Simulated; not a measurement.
## Sb_Li (site 2) (0) in a 88-atom cell of Li5SbO5 (C2/m)

One charge state (0) of a antisite in Li5SbO5 (C2/m), run in a cell of 88 host atoms with 1 Li taken out and 1 Sb put in.

Method: plane-wave PAW DFT, PBEsol; relaxation and single points of a defect supercell.

### 1. Starting point

The cell holds 88 atoms: 39 Li, 9 Sb and 40 O. Cell: a = 10.478 Å, b = 10.478 Å, c = 11.601 Å, α = 107.4°, β = 107.4°, γ = 45.2°. It derives from Li5SbO5 (space group C2/m). Nearest the centre at fractional (0.500, 0.500, 0.750): Sb79 at 0.00 Å, O84 at 1.95 Å, O22 at 1.95 Å, O20 at 2.12 Å, O87 at 2.12 Å, Li78 at 2.64 Å, Li16 at 2.64 Å, Sb72 at 2.90 Å.

Known beforehand: the electronic dielectric constant, (3.28, 3.42, 3.24), and the static one, principal values (10.17, 11.71, 14.19), from a response run on this crystal (DFPT, PBEsol) at that run's own cell.

The cell's shortest repeat is 8.1 Å.

### 2. Relaxing the atoms, PBEsol

Each atom starts 0.05 Å or so off its site in a random direction: a symmetric start keeps its symmetry, and would miss off-centre moves and Jahn–Teller distortions. Forces are taken at one point at (¼, ¼, ¼).

The input, q0.relax/input.yaml:

```yaml
crystal:
  lattice:
    - [9.67252098, -4.02857631, -0.00426999]
    - [9.67252098, 4.02857631, -0.00426999]
    - [-3.76185093, 0.0, 10.97365032]
  atoms:
    - { symbol: Li, position: [0.14416166, 0.14416166, 0.32854629] }
    - { symbol: Li, position: [0.0, 0.0, 0.25] }
    - { symbol: Li, position: [0.34427385, 0.34427385, 0.43001391] }
    - { symbol: Li, position: [0.15572615, 0.15572615, 0.06998609] }
    - { symbol: Li, position: [0.35583834, 0.35583834, 0.17145371] }
    - { symbol: Sb, position: [0.0, 0.0, 0.0] }
    - { symbol: O, position: [0.07251339, 0.07251339, 0.41288109] }
    - { symbol: O, position: [0.25, 0.25, 0.0] }
    - { symbol: O, position: [0.42104472, 0.42104472, 0.34073076] }
    - { symbol: O, position: [0.07895528, 0.07895528, 0.15926924] }
    - { symbol: O, position: [0.42748661, 0.42748661, 0.08711891] }
    - { symbol: Li, position: [0.14416166, 0.14416166, 0.82854629] }
    - { symbol: Li, position: [0.0, 0.0, 0.75] }
    - { symbol: Li, position: [0.34427385, 0.34427385, 0.93001391] }
    - { symbol: Li, position: [0.15572615, 0.15572615, 0.56998609] }
    - { symbol: Li, position: [0.35583834, 0.35583834, 0.67145371] }
    - { symbol: Sb, position: [0.0, 0.0, 0.5] }
    - { symbol: O, position: [0.07251339, 0.07251339, 0.91288109] }
    - { symbol: O, position: [0.25, 0.25, 0.5] }
    - { symbol: O, position: [0.42104472, 0.42104472, 0.84073076] }
    - { symbol: O, position: [0.07895528, 0.07895528, 0.65926924] }
    - { symbol: O, position: [0.42748661, 0.42748661, 0.58711891] }
    - { symbol: Li, position: [0.14416166, 0.64416166, 0.32854629] }
    - { symbol: Li, position: [0.0, 0.5, 0.25] }
    - { symbol: Li, position: [0.34427385, 0.84427385, 0.43001391] }
    - { symbol: Li, position: [0.15572615, 0.65572615, 0.06998609] }
    - { symbol: Li, position: [0.35583834, 0.85583834, 0.17145371] }
    - { symbol: Sb, position: [0.0, 0.5, 0.0] }
    - { symbol: O, position: [0.07251339, 0.57251339, 0.41288109] }
    - { symbol: O, position: [0.25, 0.75, 0.0] }
    - { symbol: O, position: [0.42104472, 0.92104472, 0.34073076] }
    - { symbol: O, position: [0.07895528, 0.57895528, 0.15926924] }
    - { symbol: O, position: [0.42748661, 0.92748661, 0.08711891] }
    - { symbol: Li, position: [0.14416166, 0.64416166, 0.82854629] }
    - { symbol: Li, position: [0.0, 0.5, 0.75] }
    - { symbol: Li, position: [0.34427385, 0.84427385, 0.93001391] }
    - { symbol: Li, position: [0.15572615, 0.65572615, 0.56998609] }
    - { symbol: Li, position: [0.35583834, 0.85583834, 0.67145371] }
    - { symbol: Sb, position: [0.0, 0.5, 0.5] }
    - { symbol: O, position: [0.07251339, 0.57251339, 0.91288109] }
    - { symbol: O, position: [0.25, 0.75, 0.5] }
    - { symbol: O, position: [0.42104472, 0.92104472, 0.84073076] }
    - { symbol: O, position: [0.07895528, 0.57895528, 0.65926924] }
    - { symbol: O, position: [0.42748661, 0.92748661, 0.58711891] }
    - { symbol: Li, position: [0.64416166, 0.14416166, 0.32854629] }
    - { symbol: Li, position: [0.5, 0.0, 0.25] }
    - { symbol: Li, position: [0.84427385, 0.34427385, 0.43001391] }
    - { symbol: Li, position: [0.65572615, 0.15572615, 0.06998609] }
    - { symbol: Li, position: [0.85583834, 0.35583834, 0.17145371] }
    - { symbol: Sb, position: [0.5, 0.0, 0.0] }
    - { symbol: O, position: [0.57251339, 0.07251339, 0.41288109] }
    - { symbol: O, position: [0.75, 0.25, 0.0] }
    - { symbol: O, position: [0.92104472, 0.42104472, 0.34073076] }
    - { symbol: O, position: [0.57895528, 0.07895528, 0.15926924] }
    - { symbol: O, position: [0.92748661, 0.42748661, 0.08711891] }
    - { symbol: Li, position: [0.64416166, 0.14416166, 0.82854629] }
    - { symbol: Li, position: [0.5, 0.0, 0.75] }
    - { symbol: Li, position: [0.84427385, 0.34427385, 0.93001391] }
    - { symbol: Li, position: [0.65572615, 0.15572615, 0.56998609] }
    - { symbol: Li, position: [0.85583834, 0.35583834, 0.67145371] }
    - { symbol: Sb, position: [0.5, 0.0, 0.5] }
    - { symbol: O, position: [0.57251339, 0.07251339, 0.91288109] }
    - { symbol: O, position: [0.75, 0.25, 0.5] }
    - { symbol: O, position: [0.92104472, 0.42104472, 0.84073076] }
    - { symbol: O, position: [0.57895528, 0.07895528, 0.65926924] }
    - { symbol: O, position: [0.92748661, 0.42748661, 0.58711891] }
    - { symbol: Li, position: [0.64416166, 0.64416166, 0.32854629] }
    - { symbol: Li, position: [0.5, 0.5, 0.25] }
    - { symbol: Li, position: [0.84427385, 0.84427385, 0.43001391] }
    - { symbol: Li, position: [0.65572615, 0.65572615, 0.06998609] }
    - { symbol: Li, position: [0.85583834, 0.85583834, 0.17145371] }
    - { symbol: Sb, position: [0.5, 0.5, 0.0] }
    - { symbol: O, position: [0.57251339, 0.57251339, 0.41288109] }
    - { symbol: O, position: [0.75, 0.75, 0.0] }
    - { symbol: O, position: [0.92104472, 0.92104472, 0.34073076] }
    - { symbol: O, position: [0.57895528, 0.57895528, 0.15926924] }
    - { symbol: O, position: [0.92748661, 0.92748661, 0.08711891] }
    - { symbol: Li, position: [0.64416166, 0.64416166, 0.82854629] }
    - { symbol: Sb, position: [0.5, 0.5, 0.75] }
    - { symbol: Li, position: [0.84427385, 0.84427385, 0.93001391] }
    - { symbol: Li, position: [0.65572615, 0.65572615, 0.56998609] }
    - { symbol: Li, position: [0.85583834, 0.85583834, 0.67145371] }
    - { symbol: Sb, position: [0.5, 0.5, 0.5] }
    - { symbol: O, position: [0.57251339, 0.57251339, 0.91288109] }
    - { symbol: O, position: [0.75, 0.75, 0.5] }
    - { symbol: O, position: [0.92104472, 0.92104472, 0.84073076] }
    - { symbol: O, position: [0.57895528, 0.57895528, 0.65926924] }
    - { symbol: O, position: [0.92748661, 0.92748661, 0.58711891] }
  host:
    repeats: [2, 2, 2]
    atoms:
      - { symbol: Li, position: [0.28832333, 0.28832333, 0.65709259] }
      - { symbol: Li, position: [0.0, 0.0, 0.5] }
      # ... 9 more atoms of the perfect host
basis:
  ecutwfc: 420
  xc_grid: 2
hamiltonian:
  xc: pbesol
kpoints:
  mp_grid: { grid: [1, 1, 1], shift: [0.25, 0.25, 0.25] }
scf:
  occupations: { method: fixed }
  max_iter: 60
output:
  forces: true
  charged_corrections:
    epsilon: [3.28, 3.42, 3.24]
    static_epsilon: [[14.06, 0.0, 0.71], [0.0, 11.71, 0.0], [0.71, 0.0, 10.3]]
    defect_position: [0.5, 0.5, 0.75]
relax:
  f_tol: 0.02
  max_steps: 80
  random_displacement: { amplitude: 0.05, seed: 7769 }
checkpoint:
  write: "../q0.relax.run"
  compress: false
  write_wavefunctions: true
  write_every: 100000
```

The run is started by

```bash
$ dft run input.yaml --threads 4 --pin off --max-ram 7536MiB --backend cpu --events-out ev --progress --plain --runs-dir out
```

Numbers of over 12 decimals in the logs are rounded to 6 here.

Log:

```text
[... repeated set-up lines and file paths are left out, and long positions are rounded to six places ...]
Engine: dft, aarch64-unknown-linux-gnu
Pseudopotentials: kind: paw
Pseudopotential: Li, paw, valence charge 3, recommended cutoff 420 eV (normal), Li.paw
Pseudopotential: Sb, paw, valence charge 15, recommended cutoff 420 eV (normal), Sb.paw
Pseudopotential: O, paw, valence charge 6, recommended cutoff 420 eV (normal), O.paw
Functional definition: PBEsol
  exchange = pbesol_x
  correlation = pbesol_c
Crystal: 88 atoms, lattice volume = 855.080 Å³
Basis set: ecut = 420 eV, 16739 PW (Γ), exchange–correlation on 144×144×160 points (8 copies of the dense FFT grid, shifted against one another)
Bands: 334, of which v1, the nominal top of the filled ones, is band 246 counted from 1 (245 counted from 0)
Symmetry: 1 space group operations
k-points: 1
Non-local potential: Li, projectors of the file, l = 0: 3, l = 1: 2, l = 2: 1
Non-local potential: Sb, projectors of the file, l = 0: 2, l = 1: 2, l = 2: 2, l = 3: 2
Non-local potential: O, projectors of the file, l = 0: 2, l = 1: 2, l = 2: 1
PAW form: soft (Blöchl's): semilocal exchange-correlation on the pseudo side does not see the compensation charge
PAW frozen core: Sb, regenerated for the run's functional, and the local potential with it (the file was generated under x = pbe(κ = 0.804, μ = 0.219515), c = pbe(β = 0.066725))
PAW frozen core: O, regenerated for the run's functional, and the local potential with it (the file was generated under x = pbe(κ = 0.804, μ = 0.219515), c = pbe(β = 0.066725))
PAW one-centre angular grid: Li, 110 points (default); XC on 64 Gauss nodes
PAW one-centre angular grid: Sb, 590 points (default); XC on 64 Gauss nodes
PAW one-centre angular grid: O, 110 points (default); XC on 64 Gauss nodes
Initial density: superposition of atomic densities (neutral atoms: chi_scale 0, normalization atom), corrected by the library's trained network
Initial wavefunctions: pseudopotential atomic-orbital guess
Functional: x = pbesol(κ = 0.804, μ = 0.123457), c = pbesol(β = 0.046)
SCF iter   1: F=—  HF=-88082.228578 eV  |F-HF|=—  |Δ(HF+E_count)|=         —  Δρ=1.38e-2  dr2=1.75e0  ethr=1.77e-3  ⟨swp⟩=4.0  Hψ=1091  notcnv=0  defer=84
preconditioner: auto → Resta (q_TF=auto, 2.488 Å⁻¹)  ε∞=3.3  [insulator: Δε(μ)=1.102 eV  Ē_g=15.198 eV  n_scr=214 (ndim 8)  ℏωp=22.9 eV  f_vac=0.072  ε∞_Penn≈3.3]
SCF iter   2: F=—  HF=-88081.735171 eV  |F-HF|=—  |Δ(HF+E_count)|=   4.93e-1  Δρ=3.47e-3  dr2=1.37e-1  ethr=3.55e-4  ⟨swp⟩=2.0  Hψ=449  notcnv=0  defer=85
SCF iter   3: F=—  HF=-88081.700934 eV  |F-HF|=—  |Δ(HF+E_count)|=   3.42e-2  Δρ=1.61e-3  dr2=4.17e-2  ethr=2.78e-5  ⟨swp⟩=2.0  Hψ=372  notcnv=0  defer=86
SCF iter   4: F=—  HF=-88081.690805 eV  |F-HF|=—  |Δ(HF+E_count)|=   1.01e-2  Δρ=8.21e-4  dr2=6.39e-3  ethr=8.49e-6  ⟨swp⟩=2.0  Hψ=417  notcnv=0  defer=86
SCF iter   5: F=—  HF=-88081.689527 eV  |F-HF|=—  |Δ(HF+E_count)|=   1.28e-3  Δρ=4.23e-4  dr2=1.45e-3  ethr=1.30e-6  ⟨swp⟩=3.0  Hψ=502  notcnv=0  defer=86
SCF iter   6: F=—  HF=-88081.689370 eV  |F-HF|=—  |Δ(HF+E_count)|=   1.57e-4  Δρ=1.11e-4  dr2=1.19e-4  ethr=2.95e-7  ⟨swp⟩=2.0  Hψ=372  notcnv=0  defer=86
SCF iter   7: F=—  HF=-88081.689386 eV  |F-HF|=—  |Δ(HF+E_count)|=   1.65e-5  Δρ=6.64e-5  dr2=3.41e-5  ethr=2.42e-8  ⟨swp⟩=2.0  Hψ=415  notcnv=0  defer=86
SCF iter   8: F=-88081.689384 eV  HF=-88081.689383 eV  |F-HF|=3.33e-7  |Δ(HF+E_count)|=   2.64e-6  Δρ=1.42e-5  dr2=1.85e-6  ethr=2.03e-9  ⟨swp⟩=4.0  Hψ=869  notcnv=0
SCF 1 converged in 8 iterations: F = -88081.689384 eV  dr2 = 1.85e-6
  greatest PAW one-centre occupation: 1.000 electrons in one spin orbital (limit 2), on the Li atom at site 15 (counted from 0), in its partial waves of l = 0
relax step   1: F+E_penalty+E_count = -88081.68938373 eV  Δ(F+E_penalty+E_count) = +0.000e0 eV  max|allowed force component| = 5.391e0 eV/Å  Δτ_max = 0.0000 Å  (8 SCF iters, dr2 threshold 1.00e-5 eV, accepted)
[... the SCF cycles and remarks between the steps are left out from here to the last step ...]
relax step   2: F+E_penalty+E_count = -88085.12913889 eV  Δ(F+E_penalty+E_count) = -3.440e0 eV  max|allowed force component| = 1.723e0 eV/Å  Δτ_max = 0.1970 Å  (7 SCF iters, dr2 threshold 1.00e-4 eV, accepted)
relax step   3: F+E_penalty+E_count = -88085.75630575 eV  Δ(F+E_penalty+E_count) = -6.272e-1 eV  max|allowed force component| = 5.200e-1 eV/Å  Δτ_max = 0.2000 Å  (6 SCF iters, dr2 threshold 1.00e-4 eV, accepted)
relax step   4: F+E_penalty+E_count = -88085.77099478 eV  Δ(F+E_penalty+E_count) = -1.469e-2 eV  max|allowed force component| = 4.124e-1 eV/Å  Δτ_max = 0.0885 Å  (7 SCF iters, dr2 threshold 2.46e-5 eV, accepted)
relax step   5: F+E_penalty+E_count = -88085.84317593 eV  Δ(F+E_penalty+E_count) = -7.218e-2 eV  max|allowed force component| = 4.808e-2 eV/Å  Δτ_max = 0.0494 Å  (6 SCF iters, dr2 threshold 1.55e-5 eV, accepted)
SCF iter   1: F=—  HF=-88085.847239 eV  |F-HF|=—  |Δ(HF+E_count)|=         —  Δρ=9.42e-4  dr2=4.09e-3  ethr=1.18e-5  ⟨swp⟩=5.0  Hψ=582  notcnv=0  defer=86
SCF iter   2: F=—  HF=-88085.846649 eV  |F-HF|=—  |Δ(HF+E_count)|=   5.90e-4  Δρ=4.83e-4  dr2=1.16e-3  ethr=8.31e-7  ⟨swp⟩=2.0  Hψ=387  notcnv=0  defer=86
SCF iter   3: F=—  HF=-88085.846532 eV  |F-HF|=—  |Δ(HF+E_count)|=   1.17e-4  Δρ=2.11e-4  dr2=3.41e-4  ethr=2.35e-7  ⟨swp⟩=2.0  Hψ=457  notcnv=0  defer=84
SCF iter   4: F=—  HF=-88085.846462 eV  |F-HF|=—  |Δ(HF+E_count)|=   7.05e-5  Δρ=4.62e-5  dr2=1.48e-5  ethr=6.93e-8  ⟨swp⟩=2.0  Hψ=400  notcnv=0  defer=84
SCF iter   5: F=—  HF=-88085.846001 eV  |F-HF|=—  |Δ(HF+E_count)|=   4.61e-4  Δρ=2.04e-5  dr2=2.80e-6  ethr=3.01e-9  ⟨swp⟩=2.0  Hψ=496  notcnv=0  defer=84
SCF iter   6: F=—  HF=-88085.846001 eV  |F-HF|=—  |Δ(HF+E_count)|=   2.10e-7  Δρ=9.04e-6  dr2=5.58e-7  ethr=5.69e-10  ⟨swp⟩=2.0  Hψ=412  notcnv=0  defer=84
SCF iter   7: F=-88085.846001 eV  HF=-88085.846001 eV  |F-HF|=6.07e-9  |Δ(HF+E_count)|=   1.12e-7  Δρ=2.98e-6  dr2=6.98e-8  ethr=2.03e-11  ⟨swp⟩=3.0  Hψ=1146  notcnv=0
SCF 6 converged in 7 iterations: F = -88085.846001 eV  dr2 = 6.98e-8
relax step   6: F+E_penalty+E_count = -88085.84600125 eV  Δ(F+E_penalty+E_count) = -2.825e-3 eV  max|allowed force component| = 1.692e-2 eV/Å  Δτ_max = 0.0215 Å  (7 SCF iters, accepted)
NSCF: frozen V_eff on 1 k-points
the band table was solved once a step of the walk had ended and its energy, with any forces and stress, was formed, with the checks that follow a solve (1563 applications of the Hamiltonian). They found nothing against the state; [...]
SCF converged after 7 iterations
Free energy (F): -88085.846001 eV
Harris-Foulkes:  -88085.846001 eV  (|F-HF|=6.07e-9)
Internal energy: -88085.846001 eV  (E = F + TS)
E sigma→0 (E₀):  -88085.846001 eV
Fermi energy:    7.422522 eV
--- Per-component energies (eV) ---
  E_band       = -5055.863700
  E_kinetic    = 9826.863713
  E_local      = -37019.393928  (includes V_loc(G=0)·N_el)
  E_nonlocal   = 4000.831757
  E_hartree    = 14905.656650
  E_xc         = -4610.466461
  E_vxc        = -5209.381881  (∫ρ·V_xc dr)
  E_paw        = -47438.564637  (= ΣΔE_a)
  E_vpaw       = -6466.189880  (= ΣTr[D̂ρ^β])
  E_aug_tail   = 0.098347  (compensation charges beyond the density's cutoff)
  E_ewald      = -27755.269672
  E_core_change = 4.398229  (= ΣΔE_core)
  E_smearing   = -0.000000  (= −TS)
  E_closure    = -0.000000  (closes the sum)
  Σ components = -88085.846001   (vs F -88085.846001, Δ=0.00e0)
--- Forces (eV/Å), atoms counted from 1 ---
  atom   1  Li    -0.00104703     0.00119283     0.00356267
  atom   2  Li     0.00077398     0.00099952    -0.00174757
  [... 13 atoms left out ...]
  atom  16  Li     0.00255969     0.00132938     0.00588804
  [... 3 atoms left out ...]
  atom  20  O     -0.00030900     0.00215326     0.00418967
  [... 1 atom left out ...]
  atom  22  O     -0.01330912     0.00308448    -0.00148912
  [... 35 atoms left out ...]
  atom  58  Li     0.00265834     0.00112380    -0.00302027
  [... 13 atoms left out ...]
  atom  72  Sb    -0.01692148    -0.00511802     0.00911630
  [... 5 atoms left out ...]
  atom  78  Li    -0.00001821    -0.00005174    -0.00594075
  atom  79  Sb     0.00200676    -0.00335781     0.00248541
  [... 3 atoms left out ...]
  atom  83  Sb     0.01620516    -0.00766563    -0.01103181
  atom  84  O      0.01626091     0.00274091    -0.00368899
  [... 2 atoms left out ...]
  atom  87  O     -0.00633775     0.00314789    -0.00416676
  [... 1 atom left out ...]
  max |Σ_I F_I| component: 1.03e-4 eV/Å
--- Band table (eV) ---
  k-point 0: bands = ["-37.2216", "-37.2192", "-37.0256", "-37.0237", [... 326 left out ...] "17.4817", "17.6046", "17.7572", "17.7977"]
--- Relaxed structure (6 steps of the walk, 6 accepted, 0 SCFs on fresh bases) ---
  F+E_penalty+E_count = -88085.84600125 eV   max|allowed force component| = 1.692e-2 eV/Å
  atoms:
    - { symbol: Li, position: [0.144352, 0.143692, 0.327179] }
    - { symbol: Li, position: [0.000428, -0.000277, 0.249689] }
    [... 13 atoms left out ...]
    - { symbol: Li, position: [0.344753, 0.343915, 0.658342] }
    [... 3 atoms left out ...]
    - { symbol: O, position: [0.418497, 0.417922, 0.853416] }
    [... 1 atom left out ...]
    - { symbol: O, position: [0.420590, 0.419778, 0.562563] }
    [... 35 atoms left out ...]
    - { symbol: Li, position: [0.843051, 0.339097, 0.925268] }
    [... 13 atoms left out ...]
    - { symbol: Sb, position: [0.501287, 0.500690, 0.013695] }
    [... 5 atoms left out ...]
    - { symbol: Li, position: [0.656188, 0.655501, 0.841009] }
    - { symbol: Sb, position: [0.500474, 0.499729, 0.749650] }
    [... 3 atoms left out ...]
    - { symbol: Sb, position: [0.499534, 0.498976, 0.485649] }
    - { symbol: O, position: [0.580352, 0.579723, 0.936809] }
    [... 2 atoms left out ...]
    - { symbol: O, position: [0.582692, 0.581426, 0.645824] }
    [... 1 atom left out ...]
```

Elapsed: 2.7 min, on 4 threads of Arm Neoverse N1, shared host; peak memory 2 GiB; 10 min of CPU time.

Step by step:

```
step  energy less that of the first step (eV)  largest force component (eV/Å)
   1                                   0.0000                          5.3906
   2                                  -3.4398                          1.7233
   3                                  -4.0669                          0.5200
   4                                  -4.0816                          0.4124
   5                                  -4.1538                          0.0481
   6                                  -4.1566                          0.0169
```

The atoms that moved most (Å, from the sites as typed, ahead of the random displacement, the mean shift of all atoms taken out):

```csv
atom,dx,dy,dz,length
O84,0.052,0.000,0.266,0.271
O22,-0.052,-0.001,-0.265,0.271
Li16,-0.177,-0.001,-0.140,0.225
Li78,0.176,0.000,0.141,0.225
O87,0.107,-0.002,-0.144,0.179
O20,-0.106,0.000,0.143,0.178
Sb72,-0.036,0.000,0.154,0.158
Sb83,0.036,0.000,-0.154,0.158
```

The largest force component ends at 0.0169 eV/Å, within the tolerance of 0.02 eV/Å. The energy fell by 4.16 eV, counted from the randomly displaced start.

Neighbours of Sb79 at the end:

```csv
atom,distance (Å)
O22,2.218
O84,2.219
O20,2.280
O87,2.281
Li78,2.851
Li16,2.851
Li58,3.005
Li37,3.005
Li59,3.006
Li36,3.006
Sb83,3.057
Sb72,3.058
```

(Continued in part 2 of 2.)

[Logs are printed without paths, hosts, clocks, repeated set-up lines and the standing remarks that a program may print on its own settings, such as how far it seeks lower states.]

[Hosts, paths, dates, database ids (printed as entryN), source tags and the programs' standing remarks are cut or masked in the printed files.]

[A defect's name tells the site on which it was built; relaxed atoms can leave that site.]

[For some hosts the program warned that the k-mesh of the response run may be too coarse for force constants and the static dielectric constant; such warnings are not shown here.]
